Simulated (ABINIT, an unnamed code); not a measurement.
An input for ABINIT 10.8.3 (KSc2F7 (Cmmm)):

```
acell 3*1.0 Angstrom
rprim 
  3.272067975100 -5.294810533200 0.000000000000
  3.272067975100 5.294810533200 0.000000000000
  0.000000000000 0.000000000000 4.048344840000
ntypat 3
znucl 19 21 9
natom 10
typat 1 2 2 3 3 3 3 3 3 3
xred 
  0.000000000000 0.000000000000 0.000000000000
  0.306578570000 0.693421430000 0.500000000000
  0.693421430000 0.306578570000 0.500000000000
  0.296803150000 0.703196850000 0.000000000000
  0.703196850000 0.296803150000 0.000000000000
  0.333230630000 0.045284620000 0.500000000000
  0.666769370000 0.954715380000 0.500000000000
  0.045284620000 0.333230630000 0.500000000000
  0.954715380000 0.666769370000 0.500000000000
  0.500000000000 0.500000000000 0.500000000000
pp_dirpath "pseudos"
pseudos "K.upf, Sc.upf, F.upf"
ecut 36
ngkpt 2 2 4
nshiftk 1
shiftk 0 0 0
kptopt 1
chksymbreak 0
iscf -2
irdden 1
istwfk *1
nband 392
nbdbuf 34
tolwfr 1e-09
nstep 60
prtvol 0
indata_prefix "in"
outdata_prefix "out"
tmpdata_prefix "tmp"
```

```sh
OMP_NUM_THREADS=1 mpirun -n 4 abinit run.abi > log
```

**Question.** Estimate wall time and host memory on 4 MPI ranks of Arm Neoverse V1, shared host.

It took 14 min; on shared hardware allow 7 min to 28 min. Peak host memory was 0.95 GiB.

[Paths, hosts, dates, memory and timing lines, banners, echoed tables and standing remarks are left out of the program output.]

[Logs are printed without paths, hosts, clocks, repeated set-up lines and the standing remarks that a program may print on its own settings, such as how far it seeks lower states.]

[Runs of the session that timed out or met a known fault of the program may be left out.]

[Hosts, paths, dates, database ids (printed as entryN), source tags and the programs' standing remarks are cut or masked in the printed files.]

[G0W0 gaps are taken among the corrected bands and points alone; a level outside them can change the order at an edge.]

[Where the unnamed code stands beside ABINIT at settings called matched, ABINIT's density can come from a denser mesh and the files from another edition; pairs whose starting gaps differed by over 0.03 eV were left out, so agreement reads better than it is.]
